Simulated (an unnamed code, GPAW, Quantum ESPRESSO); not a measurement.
**Angle-resolved view of monolayer T-VS2**

Wanted: the bands by layer, the work function or ionisation potential, and valence spectra of monolayer T-VS2.

Main program and level: unnamed code, Quantum ESPRESSO 7.5 and GPAW 26.7.0; DFT, PBEsol, plane-wave PAW, default files, scalar-relativistic, in the first sound run; inputs show where later runs differ.

## Step 1: Starting point

Symmetry: P-1, No. 2, triclinic system. Conventional cell: a = 3.265 Å, b = 3.265 Å, c = 11.259 Å, α = 83.40°, β = 88.10°, γ = 60.00°. Nearest to V lie 6 S at 2.36 Å. Nearest to S lie 3 V at 2.36 Å. Farther neighbours and most contacts between anions are not listed.

## Step 2: The crystal that the slab is cut from

The crystal itself, as given and without relaxation, is the reference for what the surface changes.

input.yaml reads:

```yaml
crystal:
  lattice:
    - [3.2645132234, 0.0, 0.0]
    - [1.6322541864, 2.8271746159, 0.0]
    - [0.3728303126, 1.2786148785, 11.1801483656]
  atoms:
    - { symbol: V, position: [0.5, 0.0, 0.5], spin: 2.0 }
    - { symbol: S, position: [0.15240059, 0.7243468, 0.37256529] }
    - { symbol: S, position: [0.84759941, 0.2756532, 0.62743471] }
magnetization:
  spin_polarized: true
kpoints:
  mp_grid: { grid: [8, 8, 2] }
scf:
  occupations: { method: fermi_dirac, width: 0.05 }
  n_extra_bands: 4
hamiltonian:
  xc: pbesol
  pseudopotentials: { kind: paw }
output:
  forces: true
  stress: true
```

Started as:

```sh
dft run input.yaml --threads 4 --pin off --max-ram 12288MiB --backend cpu --events-out ev --progress --plain --runs-dir out
```

Numbers of over 12 decimals in the logs are rounded to 6 here.

What it wrote:

```text
Warning: the band count 17 (scf.n_extra_bands) hosts the net moment |M| = 2.0000 μB (N_el = 25) but caps the reachable moment at 2·n_bands − N_el = 9.0000 μB, below the 18 bands that the automatic rule leaves for it — a moment growing past the seed, or the majority channel's smearing tail, pins there with fewer empty majority states than that count leaves; raise or omit scf.n_extra_bands unless the cap is intended
scf.n_extra_bands = 4 over 13 filled bands (N_el = 25.0): the run solves 17 bands
Engine: dft, x86_64-unknown-linux-gnu
Pseudopotentials: kind: paw
Pseudopotential: V, paw, valence charge 13, recommended cutoff 420 eV (normal), V.paw
Pseudopotential: S, paw, valence charge 6, recommended cutoff 420 eV (normal), S.paw
Functional definition: PBEsol
  exchange = pbesol_x
  correlation = pbesol_c
Crystal: 3 atoms, lattice volume = 103.185 Å³
Basis set: ecut = 420 eV, 2059 PW (Γ), exchange–correlation on 48×48×160 points (8 copies of the dense FFT grid, shifted against one another)
Bands: 17, of which v1, the nominal top of the filled ones, is band 13 counted from 1 (12 counted from 0)
Symmetry: 2 space group operations
Space group: P-1 (ITA 2), of the structure as read, at distance tolerance 4.7e-5 Å
Magnetic group: BNS 2.4 (UNI 4), of the structure as read, at distance tolerance 4.7e-5 Å
k-points: 68 of 128
Non-local potential: V, projectors of the file, l = 0: 3, l = 1: 2, l = 2: 3, l = 3: 1
Non-local potential: S, projectors of the file, l = 0: 2, l = 1: 2, l = 2: 2
PAW form: soft (Blöchl's): semilocal exchange-correlation on the pseudo side does not see the compensation charge
PAW frozen core: V, regenerated for the run's functional, and the local potential with it (the file was generated under x = pbe(κ = 0.804, μ = 0.219515), c = pbe(β = 0.066725))
PAW frozen core: S, regenerated for the run's functional, and the local potential with it (the file was generated under x = pbe(κ = 0.804, μ = 0.219515), c = pbe(β = 0.066725))
PAW one-centre angular grid: V, 590 points (default); XC on 64 Gauss nodes
PAW one-centre angular grid: S, 110 points (default); XC on 64 Gauss nodes
Initial density: superposition of atomic densities (neutral atoms: chi_scale 0, normalization atom)
Starting moments: Σ|m| = 2 μB on 1 of 3 sites
Initial wavefunctions: pseudopotential atomic-orbital guess
Functional: x = pbesol(κ = 0.804, μ = 0.123457), c = pbesol(β = 0.046)
SCF iter   1: F=—  HF=-4659.257761 eV  |F-HF|=—  |Δ(HF+E_count)|=         —  Δρ=5.86e-2 (↑5.86e-2 ↓2.30e-2)  dr2=3.08e0  dr2_m=1.24e0  M=0.629 μB ∫|m|=0.748 μB  β_m=0.30  ethr=3.10e-3  ⟨swp⟩=8.8  Hψ=15092  notcnv=0
Mixer restart at iter 1: flushing history
preconditioner: auto → LDOS  [metal: Δε(μ)=0.122 eV  Ē_g=7.789 eV  σ=0.050 eV  W_gap=0.45  n_scr=6 (ndim 8)  ℏωp=15.1 eV  f_vac=0.440  D(μ)=0.84/eV (n_scr^D=4)]
spin=Collinear: LDOS preconditioning applied to the charge; magnetization (m = ρ↑ − ρ↓) channel mixes plain (no charge-response kernel on spin).
SCF iter   2: F=—  HF=-4657.971175 eV  |F-HF|=—  |Δ(HF+E_count)|=    1.29e0  Δρ=3.25e-2 (↑3.25e-2 ↓1.83e-2)  dr2=5.29e-1  dr2_m=5.31e-1  M=0.651 μB ∫|m|=0.803 μB  β_m=0.45  ethr=3.10e-3  ⟨swp⟩=2.7  Hψ=5417  notcnv=0
SCF iter   3: F=—  HF=-4657.712826 eV  |F-HF|=—  |Δ(HF+E_count)|=   2.58e-1  Δρ=9.68e-3 (↑8.35e-3 ↓9.68e-3)  dr2=2.64e-2  dr2_m=6.77e-2  M=0.631 μB ∫|m|=0.806 μB  β_m=0.60  ethr=2.12e-3  ⟨swp⟩=2.7  Hψ=3725  notcnv=0
SCF iter   4: F=—  HF=-4657.755220 eV  |F-HF|=—  |Δ(HF+E_count)|=   4.24e-2  Δρ=2.33e-3 (↑2.33e-3 ↓9.21e-4)  dr2=1.07e-2  dr2_m=1.92e-3  M=0.614 μB ∫|m|=0.773 μB  β_m=0.55  ethr=1.05e-4  ⟨swp⟩=3.2  Hψ=5337  notcnv=0
SCF iter   5: F=—  HF=-4657.753639 eV  |F-HF|=—  |Δ(HF+E_count)|=   1.58e-3  Δρ=4.59e-4 (↑4.59e-4 ↓4.32e-4)  dr2=1.92e-4  dr2_m=8.38e-5  M=0.612 μB ∫|m|=0.767 μB  β_m=0.75  ethr=4.26e-5  ⟨swp⟩=1.7  Hψ=3494  notcnv=0
SCF iter   6: F=—  HF=-4657.753670 eV  |F-HF|=—  |Δ(HF+E_count)|=   3.13e-5  Δρ=1.82e-4 (↑7.30e-5 ↓1.82e-4)  dr2=6.28e-5  dr2_m=6.70e-6  M=0.611 μB ∫|m|=0.760 μB  β_m=0.69  ethr=7.68e-7  ⟨swp⟩=2.5  Hψ=4391  notcnv=0
SCF iter   7: F=—  HF=-4657.753661 eV  |F-HF|=—  |Δ(HF+E_count)|=   8.97e-6  Δρ=4.12e-5 (↑4.12e-5 ↓4.07e-5)  dr2=5.96e-7  dr2_m=1.19e-6  M=0.610 μB ∫|m|=0.758 μB  β_m=0.85  ethr=2.51e-7  ⟨swp⟩=2.2  Hψ=3251  notcnv=0
SCF iter   8: F=—  HF=-4657.753663 eV  |F-HF|=—  |Δ(HF+E_count)|=   1.74e-6  Δρ=8.35e-6 (↑8.35e-6 ↓6.63e-6)  dr2=3.42e-8  dr2_m=4.35e-8  M=0.610 μB ∫|m|=0.757 μB  β_m=0.92  ethr=2.39e-9  ⟨swp⟩=2.9  Hψ=4935  notcnv=0
SCF iter   9: F=—  HF=-4657.753663 eV  |F-HF|=—  |Δ(HF+E_count)|=   8.78e-8  Δρ=2.76e-6 (↑2.76e-6 ↓1.85e-6)  dr2=8.97e-9  dr2_m=2.93e-9  M=0.610 μB ∫|m|=0.757 μB  β_m=0.84  ethr=1.37e-10  ⟨swp⟩=2.6  Hψ=4555  notcnv=0
SCF iter  10: F=-4657.753663 eV  HF=-4657.753663 eV  |F-HF|=3.27e-11  |Δ(HF+E_count)|=   2.06e-9  Δρ=4.69e-7 (↑4.68e-7 ↓4.69e-7)  dr2=2.13e-10  dr2_m=1.52e-10  M=0.610 μB ∫|m|=0.757 μB  ethr=3.59e-11  ⟨swp⟩=1.8  Hψ=7586  notcnv=0
SCF 1 converged in 10 iterations: F = -4657.753663 eV  dr2 = 2.13e-10
  greatest PAW one-centre occupation: 1.000 electrons in one spin orbital (limit 2), on the V atom at site 0 (counted from 0), in its partial waves of l = 0
SCF converged after 10 iterations
Magnetization: 0.6100 μB (12.8050 up, 12.1950 down)
Absolute magnetization: 0.7562 μB (∫|ρ↑−ρ↓|, with the PAW one-centre terms)
Spin contamination: 0.0157 ħ² per cell (⟨S²⟩ above its minimum at these occupations)
Per-site moments (μB) at R_I (Å): [(0.540167, 0.974564), (-0.021117, 0.974564), (-0.021117, 0.974564)]
Free energy (F): -4657.753663 eV
Harris-Foulkes:  -4657.753663 eV  (|F-HF|=3.27e-11)
Internal energy: -4657.745327 eV  (E = F + TS)
E sigma→0 (E₀):  -4657.749495 eV
Entropy (-TS):   -0.008335 eV (-2.778 meV/atom)
Fermi energy:    1.762474 eV
--- Per-component energies (eV) ---
  E_band       = -407.147734
  E_kinetic    = 547.024417
  E_local      = -6339.203303  (includes V_loc(G=0)·N_el)
  E_nonlocal   = 11.819090
  E_hartree    = 2958.490810
  E_xc         = -320.916102
  E_vxc        = -338.474020  (∫ρ·V_xc dr)
  E_paw        = -2253.505938  (= ΣΔE_a)
  E_vpaw       = -205.295822  (= ΣTr[D̂ρ^β])
  E_aug_tail   = 0.000260  (compensation charges beyond the density's cutoff)
  E_ewald      = 738.271861
  E_core_change = 0.273578  (= ΣΔE_core)
  E_smearing   = -0.008335  (= −TS)
  E_closure    = -0.000000  (closes the sum)
  Σ components = -4657.753663   (vs F -4657.753663, Δ=0.00e0)
--- Forces (eV/Å), atoms counted from 1 ---
  atom   1  V      0.00000000     0.00000000     0.00000000
  atom   2  S     -0.00044486    -0.00092670     0.11485319
  atom   3  S      0.00044486     0.00092670    -0.11485319
  max |Σ_I F_I| component: 0.00e0 eV/Å
--- Stress (GPa, compression-positive) ---
       -3.948607       0.000567       0.001968
        0.000567      -3.951318       0.004094
        0.001968       0.004094      -0.508428
  P = ⅓ Tr σ = -2.8028 GPa (-28.028 kbar)
```

It took 3.5 s on 4 threads of AMD EPYC 9R14 (Zen 4), shared host; peak memory 0.6 GiB; 12 s of CPU time.

In the SCF lines HF is the Harris–Foulkes energy and dr2 the Hartree energy of the density residual, in eV; the loop may stop once dr2 is under the threshold and the program's other checks hold. Hψ counts applications of the Hamiltonian.

This step gave:

* free energy: -4657.7537 eV
* energy at zero smearing: -4657.7495 eV
* smearing term TS: 0.008335 eV
* Fermi energy: 1.762 eV
* magnetization: 0.6100 μB
* absolute magnetization: 0.7562 μB
* site moments: 0.5402, -0.02112, -0.02112 μB
* symmetry operations: 2
* pressure: -2.803 GPa

This run is spin-polarised, with a net moment of 0.61 μB a cell.

## Step 3: Relaxing the atoms

System of this step: VS2. The cell holds 3 atoms: 2 S and 1 V. Cell: a = 3.265 Å, b = 3.265 Å, c = 17.849 Å, α = 90.0°, β = 90.0°, γ = 60.0°. It derives from VS2. How the cell was made: sheets cut from a layered crystal; 1 sheet. Regions: L1, 1 atom (1 S); L2, 1 atom (1 V); L3, 1 atom (1 S). Vacuum lies along c.

The cut or typed positions aren't at rest, and spectra shift with geometry, so the relaxation comes first. A dispersion term is on.

input.yaml reads:

```yaml
crystal:
  lattice:
    - [3.264513223, 0.0, 0.0]
    - [1.632254186, 2.827174616, 0.0]
    - [0.0, 0.0, 17.8494779295]
  atoms:
    - { symbol: S, position: [0.777375601, 0.559416131, 0.579819643] }
    - { symbol: V, position: [0.444038951, 0.226129449, 0.5], spin: 2.0 }
    - { symbol: S, position: [0.110702301, 0.892842768, 0.420180357] }
magnetization:
  spin_polarized: true
kpoints:
  mp_grid: { grid: [12, 12, 1] }
scf:
  occupations: { method: fermi_dirac, width: 0.05 }
  n_extra_bands: 8
hamiltonian:
  xc: pbesol
  pseudopotentials: { kind: paw }
  dispersion: d3bj
output:
  forces: true
  write_potential: true
  volumetric_format: []
relax:
  f_tol: 0.03
  max_steps: 45
```

What it wrote:

```text
[...]
Crystal: 3 atoms, lattice volume = 164.739 Å³
Basis set: ecut = 420 eV, 3299 PW (Γ), exchange–correlation on 48×48×240 points (8 copies of the dense FFT grid, shifted against one another)
Bands: 21, of which v1, the nominal top of the filled ones, is band 13 counted from 1 (12 counted from 0)
Symmetry: 2 space group operations
[...]
k-points: 74 of 144
[...]
Starting moments: Σ|m| = 2 μB on 1 of 3 sites
[...]
SCF iter   1: F=—  HF=-4659.108132 eV  |F-HF|=—  |Δ(HF+E_count)|=         —  Δρ=3.26e-2 (↑3.26e-2 ↓1.49e-2)  dr2=2.74e0  dr2_m=4.14e-1  M=1.000 μB ∫|m|=1.553 μB  β_m=0.30  ethr=3.10e-3  ⟨swp⟩=9.6  Hψ=21395  notcnv=0  defer=29
[...]
SCF iter  11: F=-4658.377555 eV  HF=-4658.377555 eV  |F-HF|=2.71e-7  |Δ(HF+E_count)|=   4.97e-8  Δρ=1.10e-5 (↑1.10e-5 ↓4.50e-6)  dr2=3.03e-7  dr2_m=2.98e-8  M=0.554 μB ∫|m|=0.715 μB  ethr=2.29e-9  ⟨swp⟩=8.5  Hψ=21203  notcnv=0
SCF 1 converged in 11 iterations: F = -4658.377555 eV  dr2 = 3.03e-7
[...]
relax step   1: F+E_penalty+E_count = -4658.37755454 eV  Δ(F+E_penalty+E_count) = +0.000e0 eV  max|allowed force component| = 1.723e-1 eV/Å  Δτ_max = 0.0000 Å  (11 SCF iters, dr2 threshold 2.25e-5 eV, accepted)
[...]
Starting moments: Σ|m| = 2 μB on 1 of 3 sites; this step starts from the density that it was given
[...]
iter 1 solved again at ethr=1.45e-6 eV; its pass at ethr=3.10e-3 eV (dr2=3.63e-4 eV) is discarded
[...]
SCF iter   6: F=-4658.379690 eV  HF=-4658.379690 eV  |F-HF|=4.45e-8  |Δ(HF+E_count)|=   9.16e-7  Δρ=4.63e-6 (↑1.25e-6 ↓4.63e-6)  dr2=6.73e-8  dr2_m=8.03e-9  M=0.559 μB ∫|m|=0.713 μB  ethr=9.75e-10  ⟨swp⟩=8.0  Hψ=18108  notcnv=0
SCF 2 converged in 6 iterations: F = -4658.379690 eV  dr2 = 6.73e-8
relax step   2: F+E_penalty+E_count = -4658.37969041 eV  Δ(F+E_penalty+E_count) = -2.136e-3 eV  max|allowed force component| = 5.591e-3 eV/Å  Δτ_max = 0.0128 Å  (6 SCF iters, dr2 threshold 1.86e-6 eV, accepted)
[...]
SCF iter   3: F=-4658.379690 eV  HF=-4658.379690 eV  |F-HF|=2.10e-9  |Δ(HF+E_count)|=   1.71e-9  Δρ=2.08e-6 (↑2.08e-6 ↓1.55e-6)  dr2=3.67e-8  dr2_m=3.24e-10  M=0.560 μB ∫|m|=0.714 μB  ethr=1.10e-11  ⟨swp⟩=6.2  Hψ=18000  notcnv=0
SCF 3 converged in 3 iterations: F = -4658.379690 eV  dr2 = 3.67e-8
relax step   3: F+E_penalty+E_count = -4658.37969048 eV  Δ(F+E_penalty+E_count) = -6.107e-8 eV  max|allowed force component| = 5.469e-3 eV/Å  Δτ_max = 0.0000 Å  (3 SCF iters, accepted)
NSCF: frozen V_eff on 74 k-points
the band table was solved once a step of the walk had ended and its energy, with any forces and stress, was formed, with the checks that follow a solve (28191 applications of the Hamiltonian). They found nothing against the state; the energy, forces and stress were not computed again (output.eigenvalues in the input reference)
WARN: The input density's exchange-correlation potential varies sharply where the density is thin. Do not read a vacuum level from v_tot or v_xc, or from such a field of the output density. On a cell that repeats whose density bears no net charge and no dipole along the vacuum's axis use v_es (v_loc + v_h of the components); under efield.dipole_correction with no amplitude use v_es + v_field, which holds any external [...]
SCF converged after 3 iterations
Magnetization: 0.5600 μB (12.7800 up, 12.2200 down)
Absolute magnetization: 0.7139 μB (∫|ρ↑−ρ↓|, with the PAW one-centre terms)
[...]
Per-site moments (μB) at R_I (Å): [(-0.023471, 0.971427), (0.504319, 0.971427), (-0.023471, 0.971427)]
Free energy (F): -4658.379690 eV
[...]
Internal energy: -4658.362214 eV  (E = F + TS)
E sigma→0 (E₀):  -4658.370952 eV
Entropy (-TS):   -0.017476 eV (-5.825 meV/atom)
Fermi energy:    -1.015793 eV
[...]
--- Forces (eV/Å), atoms counted from 1 ---
  atom   1  S      0.00014708     0.00036549     0.00546859
  atom   2  V      0.00000000     0.00000000     0.00000000
  atom   3  S     -0.00014708    -0.00036549    -0.00546859
  max |Σ_I F_I| component: 0.00e0 eV/Å
--- Band table (eV; the first three rows and the last of 148) ---
  k-point 0 ↑: bands = [... 9 lower, -2.8031, -1.5245, -1.5245, -0.8874, -0.8030, -0.8030, 2.2664, 2.2667, ... 4 higher]
  k-point 1 ↑: bands = [... 9 lower, -2.5742, -2.0198, -1.8220, -1.1553, -0.5525, -0.4672, 1.9049, 2.1818, ... 4 higher]
  k-point 2 ↑: bands = [... 9 lower, -3.1631, -2.2732, -2.2528, -1.3200, -0.2745, -0.2339, 1.3608, 2.0324, ... 4 higher]
  k-point 73 ↓: bands = [... 9 lower, -4.0147, -3.2691, -2.4911, -1.3969, 0.0146, 0.5392, 2.3354, 2.6711, ... 4 higher]
--- Relaxed structure (3 steps of the walk, 3 accepted, 0 SCFs on fresh bases) ---
  F+E_penalty+E_count = -4658.37969048 eV   max|allowed force component| = 5.469e-3 eV/Å
  atoms:
    - { symbol: S, position: [0.777375, 0.559444, 0.579105] }
    - { symbol: V, position: [0.444038951, 0.226129, 0.500000] }
    - { symbol: S, position: [0.110703, 0.892814, 0.420895] }
```

Run time: 17 s. Hardware: 4 threads; peak memory 0.84 GiB; 62 s of CPU time.

The steps of the relaxation:

```
step  energy less that of the first step (eV)  largest force component (eV/Å)
   1                                   0.0000                          0.1723
   2                                  -0.0021                          0.0056
   3                                  -0.0021                          0.0055
```

Forces are held to the 2 operations that the run works with; a distortion that breaks them can't arise in this run.

The atoms that moved most (Å):

```
atom     dx     dy      dz  length
  S3  0.000  0.000   0.013   0.013
  S1  0.000  0.000  -0.013   0.013
```

The relaxed structure:

```xyz
3
Lattice="3.2645 0.0000 0.0000 1.6323 2.8272 0.0000 0.0000 0.0000 17.8495" Properties=species:S:1:pos:R:3
S     3.4509    1.5816   10.3367
V     1.8187    0.6393    8.9247
S     1.8187    2.5241    7.5128
```

This step gave:

* free energy: -4658.3797 eV
* energy at zero smearing: -4658.3710 eV
* smearing term TS: 0.01748 eV
* Fermi energy: -1.016 eV
* magnetization: 0.5600 μB
* absolute magnetization: 0.7139 μB
* site moments: -0.02347, 0.5043, -0.02347 μB
* work function, upper face: 5.615 eV
* work function, lower face: 5.615 eV

The relaxation ends 0.7 meV an atom lower, with a largest force component of 0.0055 eV/Å.

## Step 4: Layer-resolved bands, DOS and potential

The main run: bands along the zone's path, the projected DOS and the planar potential.

input.yaml reads:

```yaml
crystal:
  lattice:
    - [3.264513223, 0.0, 0.0]
    - [1.632254186, 2.827174616, 0.0]
    - [0.0, 0.0, 17.8494779295]
  atoms:
    - { symbol: S, position: [0.7773747897, 0.5594444261, 0.5791052968] }
    - { symbol: V, position: [0.444038951, 0.2261294493, 0.5], spin: 2.0 }
    - { symbol: S, position: [0.1107031123, 0.8928144725, 0.4208947032] }
magnetization:
  spin_polarized: true
kpoints:
  mp_grid: { grid: [12, 12, 1] }
scf:
  occupations: { method: fermi_dirac, width: 0.05 }
  n_extra_bands: 8
hamiltonian:
  xc: pbesol
  pseudopotentials: { kind: paw }
output:
  forces: true
  write_potential: true
  volumetric_format: []
  efg: { contact_densities: true }
  dos:
    projected: true
    de: 0.05
    e_range: [-30, 12]
    method: { smearing: { sigma: 0.15, scheme: gaussian } }
  eigenstates:
    kpoints:
      - [-0.33333333, 0.33333333, 0.0]
      - [-0.36666667, 0.31666667, 0.0]
      - [-0.4, 0.3, 0.0]
      - [-0.43333333, 0.28333333, 0.0]
      - [-0.46666667, 0.26666667, 0.0]
      - [0.5, 0.25, 0.0]
      # [... 40 more points ...]
      - [-0.36666667, 0.26666667, 0.0]
      - [-0.35, 0.3, 0.0]
    e_range: [-8.0, 4.0]
    unfold:
      supercell_matrix: [[1, 0, 0], [0, 1, 0], [0, 0, 1]]
      layers:
        axis: 3
        edges: [0.196798, 0.440671, 0.466386, 0.533614, 0.559329, 0.803201]
```

What it wrote:

```text
Warning: the atoms were moved onto the symmetric positions of the space group found under crystal.symmetry.tolerance 1.0e-5 (fractional; no operation is sought that the atoms, as they stand in a round, miss by more than twice it, and no atom is moved by as much as it), and the run uses the moved positions. Before a round's move an operation carried an atom to 4.36e-5 Å from where it should land, the largest such dist [...]
[...]
Crystal: 3 atoms, lattice volume = 164.739 Å³
Basis set: ecut = 420 eV, 3299 PW (Γ), exchange–correlation on 48×48×240 points (8 copies of the dense FFT grid, shifted against one another)
Bands: 21, of which v1, the nominal top of the filled ones, is band 13 counted from 1 (12 counted from 0)
Symmetry: 4 space group operations
[...]
k-points: 43 of 144
[...]
Starting moments: Σ|m| = 2 μB on 1 of 3 sites
[...]
SCF iter   1: F=—  HF=-4659.316510 eV  |F-HF|=—  |Δ(HF+E_count)|=         —  Δρ=4.89e-2 (↑4.89e-2 ↓1.95e-2)  dr2=3.17e0  dr2_m=1.43e0  M=0.522 μB ∫|m|=0.639 μB  β_m=0.30  ethr=3.10e-3  ⟨swp⟩=9.8  Hψ=12519  notcnv=0  defer=16
[...]
SCF iter  11: F=-4657.747822 eV  HF=-4657.747822 eV  |F-HF|=2.32e-10  |Δ(HF+E_count)|=   1.19e-9  Δρ=2.36e-7 (↑1.78e-7 ↓2.36e-7)  dr2=4.65e-10  dr2_m=1.30e-11  M=0.560 μB ∫|m|=0.714 μB  ethr=1.04e-11  ⟨swp⟩=15.2  Hψ=13388  notcnv=0
SCF 1 converged in 11 iterations: F = -4657.747822 eV  dr2 = 4.65e-10
[...]
SCF converged after 11 iterations
Magnetization: 0.5600 μB (12.7800 up, 12.2200 down)
Absolute magnetization: 0.7139 μB (∫|ρ↑−ρ↓|, with the PAW one-centre terms)
[...]
Per-site moments (μB) at R_I (Å): [(-0.023473, 0.971433), (0.504291, 0.971433), (-0.023473, 0.971433)]
Free energy (F): -4657.747822 eV
[...]
Internal energy: -4657.730344 eV  (E = F + TS)
E sigma→0 (E₀):  -4657.739083 eV
Entropy (-TS):   -0.017477 eV (-5.826 meV/atom)
Fermi energy:    -1.015696 eV
[...]
--- Forces (eV/Å), atoms counted from 1 ---
  atom   1  S     -0.00000000     0.00036780     0.04740767
  atom   2  V      0.00000000     0.00000000    -0.00000000
  atom   3  S      0.00000000    -0.00036780    -0.04740767
  max |Σ_I F_I| component: 6.94e-18 eV/Å
--- PAW observables at the nuclei: V_zz in 10²¹ V/m², potentials from the cell's mean, atoms counted from 1 ---
  atom   1  S  V_zz =    -5.281149   η = 0.0002   by run symmetry: allowed
            electrostatic potential = -1624.011170 V   contact ρ = 19704.066968 e/Å³   contact ρ_s (e/Å³): all electrons +0.063584, valence +0.049993
  atom   2  V  V_zz =    -4.981572   η = 0.0003   by run symmetry: allowed
[...]
atom   3  S  V_zz =    -5.281149   η = 0.0002   by run symmetry: allowed
[...]
--- Band table (eV; the first three rows and the last of 86) ---
  k-point 0 ↑: bands = [... 9 lower, -2.8031, -1.5244, -1.5243, -0.8873, -0.8030, -0.8029, 2.2665, 2.2667, ... 4 higher]
  k-point 1 ↑: bands = [... 9 lower, -2.5741, -2.0197, -1.8219, -1.1551, -0.5525, -0.4671, 1.9050, 2.1818, ... 4 higher]
  k-point 2 ↑: bands = [... 9 lower, -3.1631, -2.2732, -2.2527, -1.3199, -0.2744, -0.2338, 1.3609, 2.0325, ... 4 higher]
  k-point 42 ↓: bands = [... 9 lower, -4.1228, -4.1129, -3.1826, -0.3231, 0.0754, 0.2909, 1.3504, 2.4484, ... 4 higher]
```

The job ended after 8.2 s (4 threads; peak memory 0.73 GiB; 30 s of CPU time).

Numbers from this step:

```yaml
free_energy: -4657.7478 eV
energy_at_zero_smearing: -4657.7391 eV
symmetry_operations: 4
zero_of_energy: Fermi level
share_of_occupied_states_in_no_projected_shell: 0.0115 of the occupied states in the window
dos_at_the_fermi_level: 2.002 states/eV/cell
```

(Part 1 of 8 ends here.)

[Logs are printed without paths, hosts, clocks, repeated set-up lines and the standing remarks that a program may print on its own settings, such as how far it seeks lower states.]

[Hosts, paths, dates, database ids (printed as entryN), source tags and the programs' standing remarks are cut or masked in the printed files.]

[Maps of the electrostatic potential energy from the unnamed code leave out the sawtooth potential of an applied field or a dipole correction, so their vacuum need not be flat; work functions include it.]
